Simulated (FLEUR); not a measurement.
# Energy mapping worked by hand: EuS

Can a spin model with one coupling foretell the energy of a further order of EuS?

Method: LDA (VWN) with U = 6.7 eV, J = 0.7 eV on Eu f; all-electron FLAPW, Dirac cores, scalar-relativistic bands, in FLEUR MaX-R8.1.

The database entry behind the starting cell differs from later determinations by our own check (0.1 to 0.3 % short, probably kX units), so it need not match the best structure at ambient conditions.

### 1. Starting point

It takes space group Fm-3m (No. 225, cubic). Conventional cell: a = 5.957 Å, b = 5.957 Å, c = 5.957 Å, α = 90.00°, β = 90.00°, γ = 90.00°. Eu has 6 S at 2.98 Å nearest. Nearest to S lie 6 Eu at 2.98 Å. Farther neighbours and most contacts between anions are not listed.

### 2. The parallel order

All energies count from this run. A Hubbard U acts on the open shell, since semilocal functionals spread its electrons too much.

The file n_mmp_mat seeds the f occupations with whole cubic orbitals by Hund's first rule, so that the U acts from the first pass. inpgen writes inp.xml from crystal.txt; cutoffs, mixing, functional, smearing and local orbitals are then set in the file. The k list default-1 (kpts.xml, not shown) is a Γ-centred 6×6×6 mesh; where the ranks do not divide the number of points, some are split in two of half the weight.

Input file inp.xml:

```
<?xml version="1.0" encoding="UTF-8" standalone="no"?>
<fleurInput fleurInputVersion="0.39">
   <comment>
      EuS
   </comment>
   <calculationSetup>
      <cutoffs Kmax="3.6" Gmax="10.8" GmaxXC="10.8" numbands="0"/>
      <scfLoop itmax="130" minDistance="0.0001" maxIterBroyd="15" imix="Anderson" alpha="0.05" precondParam="0.0" spinf="2.0" sdNocoIR="T"/>
      <coreElectrons ctail="T" frcor="F" kcrel="0" coretail_lmax="0"/>
      <xcFunctional name="vwn" relativisticCorrections="F"/>
      <magnetism jspins="2"/>
      <soc l_soc="F" theta="0.0" phi="0.0" spav="F"/>
      <expertModes spex="0" secvar="F"/>
      <geometryOptimization l_f="F" forcealpha="1.0" forcemix="BFGS" epsdisp="0.00001" epsforce="0.00001"/>
      <ldaU l_linMix="F" mixParam="0.05" spinf="1.0"/>
   </calculationSetup>
   <cell>
      <bzIntegration valenceElectrons="23.0" mode="hist" fermiSmearingEnergy="0.00110248">
         <kPointListSelection listName="default-1"/>
         <xi:include xmlns:xi="http://www.w3.org/2001/XInclude" href="kpts.xml"> </xi:include>
      </bzIntegration>
      <xi:include xmlns:xi="http://www.w3.org/2001/XInclude" href="sym.xml"> </xi:include>
      <bulkLattice scale="1.0">
         <bravaisMatrix>
            <row-1>    0.0000000000000000     5.6285492621210995     5.6285492621210995</row-1>
            <row-2>    5.6285492621210995     0.0000000000000000     5.6285492621210995</row-2>
            <row-3>    5.6285492621210995     5.6285492621210995     0.0000000000000000</row-3>
         </bravaisMatrix>
      </bulkLattice>
   </cell>
   <atomSpecies>
      <species name="Europium (7.000" element="Eu" atomicNumber="63">
         <mtSphere radius="2.8" gridPoints="925" logIncrement="0.014"/>
         <atomicCutoffs lmax="10" lnonsphr="8"/>
         <electronConfig flipSpins="F">
            <coreConfig>(1s1/2) (2s1/2) (2p1/2) (2p3/2) (3s1/2) (3p1/2) (3p3/2) (4s1/2) (3d3/2) (3d5/2) (4p1/2) (4p3/2) (4d3/2) (4d5/2)</coreConfig>
            <valenceConfig>(5s1/2) (5p1/2) (5p3/2) (6s1/2) (4f5/2) (4f7/2)</valenceConfig>
            <stateOccupation state="(4f5/2)" spinUp="3.0" spinDown="0.0"/>
            <stateOccupation state="(4f7/2)" spinUp="4.0" spinDown="0.0"/>
         </electronConfig>
         <energyParameters s="6" p="6" d="5" f="4"/>
         <ldaU l="3" U="6.7" J="0.7" l_amf="F"/>
         <lo type="SCLO" l="0" n="5" eDeriv="0"/>
         <lo type="SCLO" l="1" n="5" eDeriv="0"/>
      </species>
      <species name="Sulfur (S)" element="S" atomicNumber="16">
         <mtSphere radius="2.17" gridPoints="717" logIncrement="0.016"/>
         <atomicCutoffs lmax="8" lnonsphr="6"/>
         <electronConfig flipSpins="F">
            <coreConfig>(1s1/2) (2s1/2) (2p1/2) (2p3/2)</coreConfig>
            <valenceConfig>(3s1/2) (3p1/2) (3p3/2)</valenceConfig>
            <stateOccupation state="(3p1/2)" spinUp="0.666667" spinDown="0.666667"/>
            <stateOccupation state="(3p3/2)" spinUp="1.333333" spinDown="1.333333"/>
         </electronConfig>
         <energyParameters s="3" p="3" d="3" f="4"/>
      </species>
   </atomSpecies>
   <atomGroups>
      <atomGroup species="Europium (7.000">
         <relPos label="                   1">.0000000000 .0000000000 .0000000000</relPos>
         <force calculate="T" relaxXYZ="TTT"/>
      </atomGroup>
      <atomGroup species="Sulfur (S)">
         <relPos label="                   2">1.000/2.000 1.000/2.000 1.000/2.000</relPos>
         <force calculate="T" relaxXYZ="TTT"/>
      </atomGroup>
   </atomGroups>
   <output dos="F" band="F" slice="F">
      <bandDOS minEnergy="-.5*Htr" maxEnergy="0.5*Htr" sigma="0.015" storeEVData="T"/>
      <plotting iplot="0" polar="F">
         <plot TwoD="T" vec1="  1.0  0.0  0.0" vec2="  0.0  1.0  0.0" vec3="  0.0  0.0  1.0" zero="  0.0  0.0  0.0" file="plot"/>
      </plotting>
      <moessbauerParams electricFieldGradient="F" isomerShift="F" coreHyperfine="F" valenceHyperfine="F"/>
   </output>
</fleurInput>
```

Input file crystal.txt:

```
EuS
&input film=F cartesian=F /
0.00000000000  2.97850000000  2.97850000000
2.97850000000  0.00000000000  2.97850000000
2.97850000000  2.97850000000  0.00000000000
1.8897261246
1.0 1.0 1.0

2
63 0.00000000000  0.00000000000  0.00000000000 : 7.000
16 0.50000000000  0.50000000000  0.50000000000

&kpt div1=6 div2=6 div3=6 gamma=T /
```

On the command line:

```console
> OMP_NUM_THREADS=1 inpgen -f crystal.txt > inpgen.log  # inp.xml is then edited as shown
> OMP_NUM_THREADS=1 mpirun -n 4 fleur_MPI > fleur.log
```

The program printed:

```text
Welcome to FLEUR        (www.flapw.de)
      MaX-Release 8.1          (www.max-centre.eu)

 ========== k-point set info ==========
 Selected k-point list: default-1
 k-point list type: mesh
 6 x 6 x 6
 Number of k points: 16

 [... set-up left out ...]
 Iteration:     1   Distance:       6.63614356 me/bohr^3
 Iteration:     2   Distance:       5.86891627 me/bohr^3
 Iteration:     3   Distance:       2.86778127 me/bohr^3
 Iteration:     4   Distance:       2.10169589 me/bohr^3
 Iteration:     5   Distance:       1.40259553 me/bohr^3
[...]
[... left out ...]
            <freeEnergy value="-11243.2782225964"/>
            <extrapolationTo0K value="-11243.2782225964"/>
         </totalEnergy>
         [... left out ...]
         <ldaUDensityMatrixConvergence>
            <distance spin="1" distance="0.000000"/>
            <distance spin="2" distance="0.000000"/>
         </ldaUDensityMatrixConvergence>
         <densityConvergence units="me/bohr^3">
            <chargeDensity spin="1" distance="0.0000107928"/>
            <chargeDensity spin="2" distance="0.0000076465"/>
            <overallChargeDensity distance="0.0000164039"/>
            <spinDensity distance="0.0000089898"/>
         </densityConvergence>
      </iteration>
```

The job ended after 6.6 s (4 MPI ranks of Intel Xeon 6975P-C (Granite Rapids), shared host; peak memory 0.22 GiB; 26 s of CPU time).

Spin moment in the muffin-tin sphere by atom:

```csv
atom,spin moment in the muffin-tin sphere (μB)
Eu1,6.94
S2,-0.06
```

This step gave:

- free energy: -305945.1864 eV
- program's band gap on this mesh (in a metal only a level spacing): 0.5627 eV
- magnetization: 7 μB
- final state: ferromagnetic, with opposed induced moments

After 15 cycles the largest moment stands at 6.94 μB.

### 3. The orders used for the fit

The other orders were run with the same settings, on meshes that hold the same points. Free energies are divided by the number of Eu atoms; q is in fractions of the reciprocal vectors of the first run's cell.

| order | atoms | mesh | free energy (eV) | eV per Eu | largest moment (μB) |
| --- | --- | --- | --- | --- | --- |
| F + | 2 | 6×6×6 | -305945.1864 | -305945.1864 | 6.94 |
| AF q=(0,1/2,1/2) +- | 4 | 6×3×6 | -611890.3611 | -305945.1806 | 6.93 |

### 4. Counting neighbours

With E = −Σ J e_i·e_j over ordered pairs of unit vectors, turning a neighbour from parallel to opposed costs 2J a Eu atom. So an order lies 2 Σ n J over the parallel one, n being the opposed neighbours in each shell.

```
shell  distance (Å)  neighbours  opposed in AF q=(0,1/2,1/2) +-  opposed in AF q=(0,0,1/2) +-
   J1          4.21          12                               8                             6
   J2          5.96           6                               0                             6
```

Only J1 is kept.

### 5. Solving

```
2 × 8 × J1 = +5.8 meV    (AF q=(0,1/2,1/2) +-)
J1 = +0.36 meV
```

### 6. The test

The couplings now give the orders that were left out:

```
2 × 6 × (+0.36) = +4.3 meV    (AF q=(0,0,1/2) +-)
```

The runs themselves:

| order | atoms | mesh | free energy (eV) | eV per Eu | largest moment (μB) | over the parallel order (meV) | foretold (meV) |
| --- | --- | --- | --- | --- | --- | --- | --- |
| AF q=(0,0,1/2) +- | 4 | 6×6×3 | -611890.3684 | -305945.1842 | 6.94 | +2.2 | +4.3 |

### 7. One more shell

One try is to add the next shell, though changing moments can also cause the miss. Both differences then fix both couplings, and no order is left for a test.

```
2 × 8 × J1 = +5.8 meV    (AF q=(0,1/2,1/2) +-)
2 × 6 × J1 + 2 × 6 × J2 = +2.2 meV    (AF q=(0,0,1/2) +-)
J1 = +0.36 meV
J2 = -0.18 meV
```

### 8. What came out

```
effective coupling of the reversed pairs, counted on J1 (Eu–Eu at 4.21 Å) : 0.36 meV
largest miss on the orders left out                                       : 2.1 meV
J1 with two shells                                                        : 0.36 meV
J2 with two shells                                                        : -0.18 meV
```

The model misses the order left out by 2.1 meV, 37 % of the largest distance from the parallel order, so it fails: these couplings alone don't describe the crystal. With the next shell added the couplings are J1 = +0.36 and J2 = -0.18 meV, untested. The largest moments of the orders differ by 0.14 % of the greatest. One difference fixes one number: it sums all reversed shells and need not be the coupling of the nearest one, even in sign. The f shell is half filled, so the spin-only picture is fair.

[Logs and program files are shortened in this print: banners, set-up blocks, solver, clock and traceback lines can be left out without a mark of their own.]

[Logs are printed without paths, hosts, clocks, repeated set-up lines and the standing remarks that a program may print on its own settings, such as how far it seeks lower states.]

[Hosts, paths, dates, database ids (printed as entryN), source tags and the programs' standing remarks are cut or masked in the printed files.]

[Where a cell is said to come from a database of computed structures, the database is the Materials Project.]
